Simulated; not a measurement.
# The self-interstitial F_i (4-fold void) in BaSnF6 (R-3) at charge −1

One charge state (−1) of a self-interstitial in BaSnF6 (R-3), run in a cell of 64 host atoms with 1 F put in.

Calculated with an electronic-structure code; plane-wave PAW DFT, PBEsol; relaxation and single points of a defect supercell at fixed charge in a uniform background.

## Step 1: Starting point

The cell holds 65 atoms: 8 Ba, 8 Sn and 49 F. Its edges and angles: a = 9.874 Å, b = 9.874 Å, c = 9.874 Å, α = 97.5°, β = 97.5°, γ = 97.5°. It derives from BaSnF6 (space group R-3). Nearest the centre at fractional (0.370, 0.311, 0.035): F65 at 0.00 Å, F13 at 1.90 Å, F7 at 1.94 Å, F14 at 2.00 Å, F4 at 2.03 Å, Ba49 at 2.22 Å, F40 at 2.27 Å, Sn2 at 2.66 Å. The cell carries charge −1.

Coordinates:

```xyz
65
Lattice="7.4210 4.2845 4.9054 -7.4210 4.2845 4.9054 0.0000 -8.5691 4.9054" Properties=species:S:1:pos:R:3 pbc="T T T"
Ba    0.0000    0.0000    0.0000
Sn    0.0000    0.0000    3.6791
F     0.3280   -1.5173    2.4463
F     1.1500    1.0427    2.4463
F     1.4780   -0.4746    4.9118
F    -1.1500   -1.0427    4.9118
F    -0.3280    1.5173    4.9118
F    -1.4780    0.4746    2.4463
Ba    0.0000   -4.2845    2.4527
Sn    0.0000   -4.2845    6.1318
F     0.3280   -5.8018    4.8990
F     1.1500   -3.2418    4.8990
F     1.4780   -4.7591    7.3646
F    -1.1500   -5.3272    7.3646
F    -0.3280   -2.7673    7.3646
F    -1.4780   -3.8100    4.8990
Ba   -3.7105    2.1423    2.4527
Sn   -3.7105    2.1423    6.1318
F    -3.3825    0.6250    4.8990
F    -2.5605    3.1850    4.8990
F    -2.2325    1.6677    7.3646
F    -4.8605    1.0996    7.3646
F    -4.0385    3.6596    7.3646
F    -5.1885    2.6168    4.8990
Ba   -3.7105   -2.1423    4.9054
Sn   -3.7105   -2.1423    8.5845
F    -3.3825   -3.6596    7.3518
F    -2.5605   -1.0996    7.3518
F    -2.2325   -2.6168    9.8173
F    -4.8605   -3.1850    9.8173
F    -4.0385   -0.6250    9.8173
F    -5.1885   -1.6677    7.3518
Ba    3.7105    2.1423    2.4527
Sn    3.7105    2.1423    6.1318
F     4.0385    0.6250    4.8990
F     4.8605    3.1850    4.8990
F     5.1885    1.6677    7.3646
F     2.5605    1.0996    7.3646
F     3.3825    3.6596    7.3646
F     2.2325    2.6168    4.8990
Ba    3.7105   -2.1423    4.9054
Sn    3.7105   -2.1423    8.5845
F     4.0385   -3.6596    7.3518
F     4.8605   -1.0996    7.3518
F     5.1885   -2.6168    9.8173
F     2.5605   -3.1850    9.8173
F     3.3825   -0.6250    9.8173
F     2.2325   -1.6677    7.3518
Ba    0.0000    4.2845    4.9054
Sn    0.0000    4.2845    8.5845
F     0.3280    2.7673    7.3518
F     1.1500    5.3272    7.3518
F     1.4780    3.8100    9.8173
F    -1.1500    3.2418    9.8173
F    -0.3280    5.8018    9.8173
F    -1.4780    4.7591    7.3518
Ba    0.0000    0.0000    7.3582
Sn    0.0000    0.0000   11.0372
F     0.3280   -1.5173    9.8045
F     1.1500    1.0427    9.8045
F     1.4780   -0.4746   12.2700
F    -1.1500   -1.0427   12.2700
F    -0.3280    1.5173   12.2700
F    -1.4780    0.4746    9.8045
F     0.4366    2.6145    3.5086
```

Known beforehand: the electronic dielectric constant, (2.44, 2.44, 2.55), and the static one, (10.54, 10.54, 10.08), from a response run on this crystal (DFPT, PBEsol) at that run's own cell.

The cell's shortest repeat is 9.9 Å.

## Step 2: Relaxation, PBEsol

Each atom starts 0.05 Å or so off its site in a random direction. Forces are taken at one point at (¼, ¼, ¼). The cell holds 1 electron more than the neutral one, with a uniform background that keeps it neutral on the whole.

File qm1.relax/input.yaml:

```yaml
crystal:
  lattice:
    - [3.71051528, 2.14226698, 2.45272063]
    - [-3.71051528, 2.14226698, 2.45272063]
    - [0.0, -4.28453401, 2.45272058]
  atoms:
    - { symbol: Ba, position: [0.0, 0.0, 0.0] }
    - { symbol: Sn, position: [0.5, 0.5, 0.5] }
    - { symbol: F, position: [0.25862019, 0.17021854, 0.56854978] }
    - { symbol: F, position: [0.56854978, 0.25862019, 0.17021854] }
    - { symbol: F, position: [0.82978146, 0.43145022, 0.74137981] }
    - { symbol: F, position: [0.43145022, 0.74137981, 0.82978146] }
    - { symbol: F, position: [0.74137981, 0.82978146, 0.43145022] }
    - { symbol: F, position: [0.17021854, 0.56854978, 0.25862019] }
  supercell: [2, 2, 2]
  defects:
    - { interstitial: { symbol: F, position: [0.369532, 0.310699, 0.035007] } }
total_charge: -1
basis:
  ecutwfc: 420
  xc_grid: 2
hamiltonian:
  xc: pbesol
kpoints:
  mp_grid: { grid: [1, 1, 1], shift: [0.25, 0.25, 0.25] }
scf:
  occupations: { method: fixed }
  max_iter: 60
output:
  forces: true
  charged_corrections:
    epsilon: [2.44, 2.44, 2.55]
    static_epsilon: [10.54, 10.54, 10.08]
relax:
  f_tol: 0.02
  max_steps: 80
  random_displacement: { amplitude: 0.05, seed: 1042 }
checkpoint:
  write: "../qm1.relax.run"
  compress: false
  write_wavefunctions: true
  write_every: 100000
```

Started as:

```console
dft run input.yaml --threads 4 --pin off --max-ram 7536MiB --backend cpu --events-out ev --progress --plain --runs-dir out
```

Numbers of over 12 decimals in the logs are rounded to 6 here.

Log:

```text
[... repeated set-up lines and file paths are left out, and long positions are rounded to six places ...]
Engine: dft, aarch64-unknown-linux-gnu
Pseudopotentials: kind: paw
Pseudopotential: Ba, paw, valence charge 10, recommended cutoff 420 eV (normal), Ba.paw
Pseudopotential: Sn, paw, valence charge 14, recommended cutoff 420 eV (normal), Sn.paw
Pseudopotential: F, paw, valence charge 7, recommended cutoff 420 eV (normal), F.paw
Functional definition: PBEsol
  exchange = pbesol_x
  correlation = pbesol_c
Crystal: 65 atoms, lattice volume = 935.830 Å³
Basis set: ecut = 420 eV, 18341 PW (Γ), exchange–correlation on 144×144×144 points (8 copies of the dense FFT grid, shifted against one another)
Bands: 333, of which v1, the nominal top of the filled ones, is band 268 counted from 1 (267 counted from 0)
Symmetry: 1 space group operations
k-points: 1
Non-local potential: Ba, projectors of the file, l = 0: 3, l = 1: 2, l = 2: 2, l = 3: 2
Non-local potential: Sn, projectors of the file, l = 0: 2, l = 1: 2, l = 2: 2, l = 3: 2
Non-local potential: F, projectors of the file, l = 0: 2, l = 1: 2, l = 2: 1
PAW form: soft (Blöchl's): semilocal exchange-correlation on the pseudo side does not see the compensation charge
PAW frozen core: Ba, regenerated for the run's functional, and the local potential with it (the file was generated under x = pbe(κ = 0.804, μ = 0.219515), c = pbe(β = 0.066725))
PAW frozen core: Sn, regenerated for the run's functional, and the local potential with it (the file was generated under x = pbe(κ = 0.804, μ = 0.219515), c = pbe(β = 0.066725))
PAW frozen core: F, regenerated for the run's functional, and the local potential with it (the file was generated under x = pbe(κ = 0.804, μ = 0.219515), c = pbe(β = 0.066725))
PAW one-centre angular grid: Ba, 194 points (default); XC on 64 Gauss nodes
PAW one-centre angular grid: Sn, 590 points (default); XC on 64 Gauss nodes
PAW one-centre angular grid: F, 110 points (default); XC on 64 Gauss nodes
Initial density: superposition of atomic densities (neutral atoms scaled as one to the charged cell's electrons: chi_scale 0, normalization atom), corrected by the library's trained network
Initial wavefunctions: pseudopotential atomic-orbital guess
Functional: x = pbesol(κ = 0.804, μ = 0.123457), c = pbesol(β = 0.046)
SCF iter   1: F=—  HF=-133772.022356 eV  |F-HF|=—  |Δ(HF+E_count)|=         —  Δρ=2.28e-2  dr2=3.88e0  ethr=1.77e-3  ⟨swp⟩=4.0  Hψ=1189  notcnv=0  defer=61
preconditioner: auto → Resta (q_TF=auto, 2.486 Å⁻¹)  ε∞=3.4  [insulator: Δε(μ)=2.714 eV  Ē_g=18.292 eV  n_scr=230 (ndim 8)  ℏωp=28.1 eV  f_vac=0.066  ε∞_Penn≈3.4]
SCF iter   2: F=—  HF=-133770.923080 eV  |F-HF|=—  |Δ(HF+E_count)|=    1.10e0  Δρ=7.50e-3  dr2=3.14e-1  ethr=7.25e-4  ⟨swp⟩=2.0  Hψ=537  notcnv=0  defer=58
SCF iter   3: F=—  HF=-133770.840824 eV  |F-HF|=—  |Δ(HF+E_count)|=   8.23e-2  Δρ=2.85e-3  dr2=1.12e-1  ethr=5.85e-5  ⟨swp⟩=2.0  Hψ=577  notcnv=0  defer=63
SCF iter   4: F=—  HF=-133770.818105 eV  |F-HF|=—  |Δ(HF+E_count)|=   2.27e-2  Δρ=2.84e-3  dr2=4.58e-2  ethr=2.09e-5  ⟨swp⟩=2.0  Hψ=450  notcnv=0  defer=63
SCF iter   5: F=—  HF=-133770.805274 eV  |F-HF|=—  |Δ(HF+E_count)|=   1.28e-2  Δρ=6.00e-4  dr2=3.15e-3  ethr=8.54e-6  ⟨swp⟩=2.0  Hψ=577  notcnv=0  defer=63
SCF iter   6: F=—  HF=-133770.805281 eV  |F-HF|=—  |Δ(HF+E_count)|=   6.88e-6  Δρ=1.32e-4  dr2=2.48e-4  ethr=5.88e-7  ⟨swp⟩=2.0  Hψ=493  notcnv=0  defer=60
SCF iter   7: F=—  HF=-133770.805303 eV  |F-HF|=—  |Δ(HF+E_count)|=   2.21e-5  Δρ=8.77e-5  dr2=4.77e-5  ethr=4.64e-8  ⟨swp⟩=2.0  Hψ=510  notcnv=0  defer=61
SCF iter   8: F=-133770.805299 eV  HF=-133770.805298 eV  |F-HF|=7.53e-7  |Δ(HF+E_count)|=   4.39e-6  Δρ=2.27e-5  dr2=4.23e-6  ethr=1.87e-9  ⟨swp⟩=5.0  Hψ=1275  notcnv=0
SCF 1 converged in 8 iterations: F = -133770.805299 eV  dr2 = 4.23e-6
  greatest PAW one-centre occupation: 0.998 electrons in one spin orbital (limit 2), on the Sn atom at site 33 (counted from 0), in its partial waves of l = 2
relax step   1: F+E_penalty+E_count = -133770.80529906 eV  Δ(F+E_penalty+E_count) = +0.000e0 eV  max|allowed force component| = 3.988e0 eV/Å  Δτ_max = 0.0000 Å  (8 SCF iters, dr2 threshold 1.00e-5 eV, accepted)
[... the SCF cycles and remarks between the steps are left out from here to the last step ...]
relax step   2: F+E_penalty+E_count = -133773.76084515 eV  Δ(F+E_penalty+E_count) = -2.956e0 eV  max|allowed force component| = 2.110e0 eV/Å  Δτ_max = 0.1950 Å  (6 SCF iters, dr2 threshold 1.00e-4 eV, accepted)
relax step   3: F+E_penalty+E_count = -133775.08441234 eV  Δ(F+E_penalty+E_count) = -1.324e0 eV  max|allowed force component| = 1.277e0 eV/Å  Δτ_max = 0.1986 Å  (7 SCF iters, dr2 threshold 1.00e-4 eV, accepted)
relax step   4: F+E_penalty+E_count = -133775.65245006 eV  Δ(F+E_penalty+E_count) = -5.680e-1 eV  max|allowed force component| = 1.487e0 eV/Å  Δτ_max = 0.1983 Å  (6 SCF iters, dr2 threshold 1.00e-4 eV, accepted)
relax step   5: F+E_penalty+E_count = -133775.85596853 eV  Δ(F+E_penalty+E_count) = -2.035e-1 eV  max|allowed force component| = 2.296e-1 eV/Å  Δτ_max = 0.2000 Å  (7 SCF iters, dr2 threshold 1.00e-4 eV, accepted)
relax step   6: F+E_penalty+E_count = -133775.88859665 eV  Δ(F+E_penalty+E_count) = -3.263e-2 eV  max|allowed force component| = 1.938e-1 eV/Å  Δτ_max = 0.2000 Å  (7 SCF iters, dr2 threshold 3.29e-6 eV, accepted)
relax step   7: F+E_penalty+E_count = -133775.90222378 eV  Δ(F+E_penalty+E_count) = -1.363e-2 eV  max|allowed force component| = 4.838e-2 eV/Å  Δτ_max = 0.1422 Å  (7 SCF iters, dr2 threshold 2.35e-6 eV, accepted)
relax step   8: F+E_penalty+E_count = -133775.90313278 eV  Δ(F+E_penalty+E_count) = -9.090e-4 eV  max|allowed force component| = 1.252e-1 eV/Å  Δτ_max = 0.1929 Å  (9 SCF iters, accepted)
relax step   9: F+E_penalty+E_count = -133775.90771161 eV  Δ(F+E_penalty+E_count) = -4.579e-3 eV  max|allowed force component| = 4.012e-2 eV/Å  Δτ_max = 0.0594 Å  (7 SCF iters, dr2 threshold 9.80e-7 eV, accepted)
relax step  10: F+E_penalty+E_count = -133775.90984652 eV  Δ(F+E_penalty+E_count) = -2.135e-3 eV  max|allowed force component| = 8.770e-3 eV/Å  Δτ_max = 0.0417 Å  (7 SCF iters, accepted)
SCF iter   1: F=—  HF=-133775.913806 eV  |F-HF|=—  |Δ(HF+E_count)|=         —  Δρ=2.42e-3  dr2=1.50e-2  ethr=2.93e-5  ⟨swp⟩=5.0  Hψ=706  notcnv=0  defer=63
SCF iter   2: F=—  HF=-133775.909918 eV  |F-HF|=—  |Δ(HF+E_count)|=   3.89e-3  Δρ=1.06e-3  dr2=2.69e-3  ethr=2.80e-6  ⟨swp⟩=2.0  Hψ=573  notcnv=0  defer=63
SCF iter   3: F=—  HF=-133775.909622 eV  |F-HF|=—  |Δ(HF+E_count)|=   2.96e-4  Δρ=1.83e-4  dr2=1.48e-4  ethr=5.02e-7  ⟨swp⟩=2.0  Hψ=536  notcnv=0  defer=60
SCF iter   4: F=—  HF=-133775.909630 eV  |F-HF|=—  |Δ(HF+E_count)|=   8.10e-6  Δρ=7.48e-5  dr2=2.88e-5  ethr=2.76e-8  ⟨swp⟩=3.0  Hψ=506  notcnv=0  defer=57
SCF iter   5: F=—  HF=-133775.910054 eV  |F-HF|=—  |Δ(HF+E_count)|=   4.24e-4  Δρ=2.28e-5  dr2=3.65e-6  ethr=5.37e-9  ⟨swp⟩=2.0  Hψ=493  notcnv=0  defer=57
SCF iter   6: F=—  HF=-133775.910055 eV  |F-HF|=—  |Δ(HF+E_count)|=   5.29e-7  Δρ=8.54e-6  dr2=5.20e-7  ethr=6.82e-10  ⟨swp⟩=2.0  Hψ=515  notcnv=0  defer=57
SCF iter   7: F=-133775.910055 eV  HF=-133775.910055 eV  |F-HF|=1.62e-8  |Δ(HF+E_count)|=   2.31e-8  Δρ=2.40e-6  dr2=4.33e-8  ethr=1.87e-11  ⟨swp⟩=5.0  Hψ=1276  notcnv=0
SCF 11 converged in 7 iterations: F = -133775.910055 eV  dr2 = 4.33e-8
relax step  11: F+E_penalty+E_count = -133775.91005477 eV  Δ(F+E_penalty+E_count) = -2.083e-4 eV  max|allowed force component| = 1.647e-2 eV/Å  Δτ_max = 0.0465 Å  (7 SCF iters, accepted)
NSCF: frozen V_eff on 1 k-points
the band table was solved once a step of the walk had ended and its energy, with any forces and stress, was formed, with the checks that follow a solve (1497 applications of the Hamiltonian). They found nothing against the state; [...]
SCF converged after 7 iterations
Free energy (F): -133775.910055 eV
Harris-Foulkes:  -133775.910055 eV  (|F-HF|=1.62e-8)
Internal energy: -133775.910055 eV  (E = F + TS)
E sigma→0 (E₀):  -133775.910055 eV
Fermi energy:    4.634965 eV
--- Per-component energies (eV) ---
  E_band       = -2776.269746
  E_kinetic    = 12981.344273
  E_local      = -40628.427958  (includes V_loc(G=0)·N_el)
  E_nonlocal   = 3866.259872
  E_hartree    = 17169.728548
  E_xc         = -8202.719497
  E_vxc        = -6812.281735  (∫ρ·V_xc dr)
  E_paw        = -83240.086105  (= ΣΔE_a)
  E_vpaw       = -6522.717141  (= ΣTr[D̂ρ^β])
  E_aug_tail   = 0.099306  (compensation charges beyond the density's cutoff)
  E_ewald      = -35727.678367
  E_core_change = 5.569872  (= ΣΔE_core)
  E_smearing   = -0.000000  (= −TS)
  E_closure    = 0.000000  (closes the sum)
  E_deformation_potential = -14.491096  (in the stress; not in F)
  Σ components = -133775.910055   (vs F -133775.910055, Δ=0.00e0)
--- Forces (eV/Å), atoms counted from 1 ---
  atom   1  Ba    -0.00298665     0.00068319     0.00702535
  atom   2  Sn    -0.00218995    -0.00755161     0.00463727
  [... 1 atom left out ...]
  atom   4  F      0.00039992     0.00073210     0.00274077
  [... 2 atoms left out ...]
  atom   7  F      0.00023856     0.00206426    -0.01647093
  atom   8  F     -0.00072087     0.00100585     0.01203594
  [... 1 atom left out ...]
  atom  10  Sn    -0.00144091     0.00284251     0.01068609
  [... 2 atoms left out ...]
  atom  13  F      0.00069492     0.00146402    -0.00547509
  atom  14  F     -0.00021632     0.00192115    -0.00012173
  [... 25 atoms left out ...]
  atom  40  F      0.00087781     0.00045516     0.00021012
  [... 8 atoms left out ...]
  atom  49  Ba     0.00803058    -0.00550923    -0.00404247
  [... 15 atoms left out ...]
  atom  65  F     -0.00112789    -0.00841914     0.00362479
  max |Σ_I F_I| component: 1.50e-4 eV/Å
--- Charged-cell corrections in eV (Makov–Payne, q = -1.000 e, ε = [10.540, 10.540, 10.080]) ---
  F (periodic)     = -133775.910055  (uncorrected; the corrections below are reported, never added to it)
  E_corr1          = +0.201651  (monopole, q²α_M/2ε̄L, of the cell on which ε is isotropic)
  F Makov-Payne    = -133775.708404  (F + E_corr1; no measured alignment; for a localised charge, not one spread in a band: unchecked)
  no potential alignment in this run, which stands beside a crystal: run the host's input off dft write-host-input, and read the two finished runs by dft place-levels (neither reads a slab, a wire or a sheet, whose cell leaves a vacuum)
--- Band table (eV) ---
  k-point 0: bands = ["-19.6425", "-19.6165", "-19.6040", "-19.5208", [... 325 left out ...] "15.1112", "15.2215", "15.2835", "15.3869"]
--- Relaxed structure (11 steps of the walk, 11 accepted, 0 SCFs on fresh bases) ---
  F+E_penalty+E_count = -133775.91005477 eV   max|allowed force component| = 1.647e-2 eV/Å
  atoms:
    - { symbol: Ba, position: [0.011531, 0.002093, 0.008604] }
    - { symbol: Sn, position: [0.253658, 0.265062, 0.242227] }
    [... 1 atom left out ...]
    - { symbol: F, position: [0.273167, 0.098845, 0.095035] }
    [... 2 atoms left out ...]
    - { symbol: F, position: [0.343342, 0.467361, 0.310628] }
    - { symbol: F, position: [0.082359, 0.284972, 0.117799] }
    [... 1 atom left out ...]
    - { symbol: Sn, position: [0.245789, 0.247293, 0.743712] }
    [... 2 atoms left out ...]
    - { symbol: F, position: [0.412977, 0.213046, 0.859727] }
    - { symbol: F, position: [0.194368, 0.377857, 0.888173] }
    [... 25 atoms left out ...]
    - { symbol: F, position: [0.595700, 0.284703, 0.119410] }
    [... 8 atoms left out ...]
    - { symbol: Ba, position: [0.504437, 0.500568, -0.007547] }
    [... 15 atoms left out ...]
    - { symbol: F, position: [0.352814, 0.338239, 0.095968] }
```

It took 3.5 min on 4 threads of Arm Neoverse V1, shared host; peak memory 2 GiB.

The steps of the relaxation:

```tsv
step	energy less that of the first step (eV)	largest force component (eV/Å)
1	0.0000	3.9883
2	-2.9555	2.1099
3	-4.2791	1.2773
4	-4.8472	1.4875
5	-5.0507	0.2296
6	-5.0833	0.1938
7	-5.0969	0.0484
8	-5.0978	0.1252
9	-5.1024	0.0401
10	-5.1045	0.0088
11	-5.1048	0.0165
```

The atoms that moved most (Å, from the sites as typed, ahead of the random displacement, the mean shift of all atoms taken out):

```tsv
atom	dx	dy	dz	length
F7	-0.594	-0.707	0.592	1.097
F65	-0.330	-0.478	0.355	0.680
F6	-0.084	-0.302	-0.443	0.543
F4	0.142	-0.265	-0.152	0.337
F14	-0.213	0.167	-0.198	0.335
Ba57	0.090	-0.027	0.178	0.202
F21	-0.045	-0.003	0.194	0.199
Sn2	-0.086	0.145	0.057	0.178
```

The largest force component ends at 0.0165 eV/Å, within the tolerance of 0.02 eV/Å. The energy fell by 5.10 eV, counted from the randomly displaced start.

Neighbours of F65 at the end:

```tsv
atom	distance (Å)
Sn2	2.005
F7	2.347
F4	2.391
Ba49	2.461
F40	2.510
F14	2.519
F13	2.669
F8	2.696
```

(Continued in part 2 of 2.)

[Logs are printed without paths, hosts, clocks, repeated set-up lines and the standing remarks that a program may print on its own settings, such as how far it seeks lower states.]

[Hosts, paths, dates, database ids (printed as entryN), source tags and the programs' standing remarks are cut or masked in the printed files.]

[A defect's name tells the site on which it was built; relaxed atoms can leave that site.]

[For some hosts the program warned that the k-mesh of the response run may be too coarse for force constants and the static dielectric constant; such warnings are not shown here.]
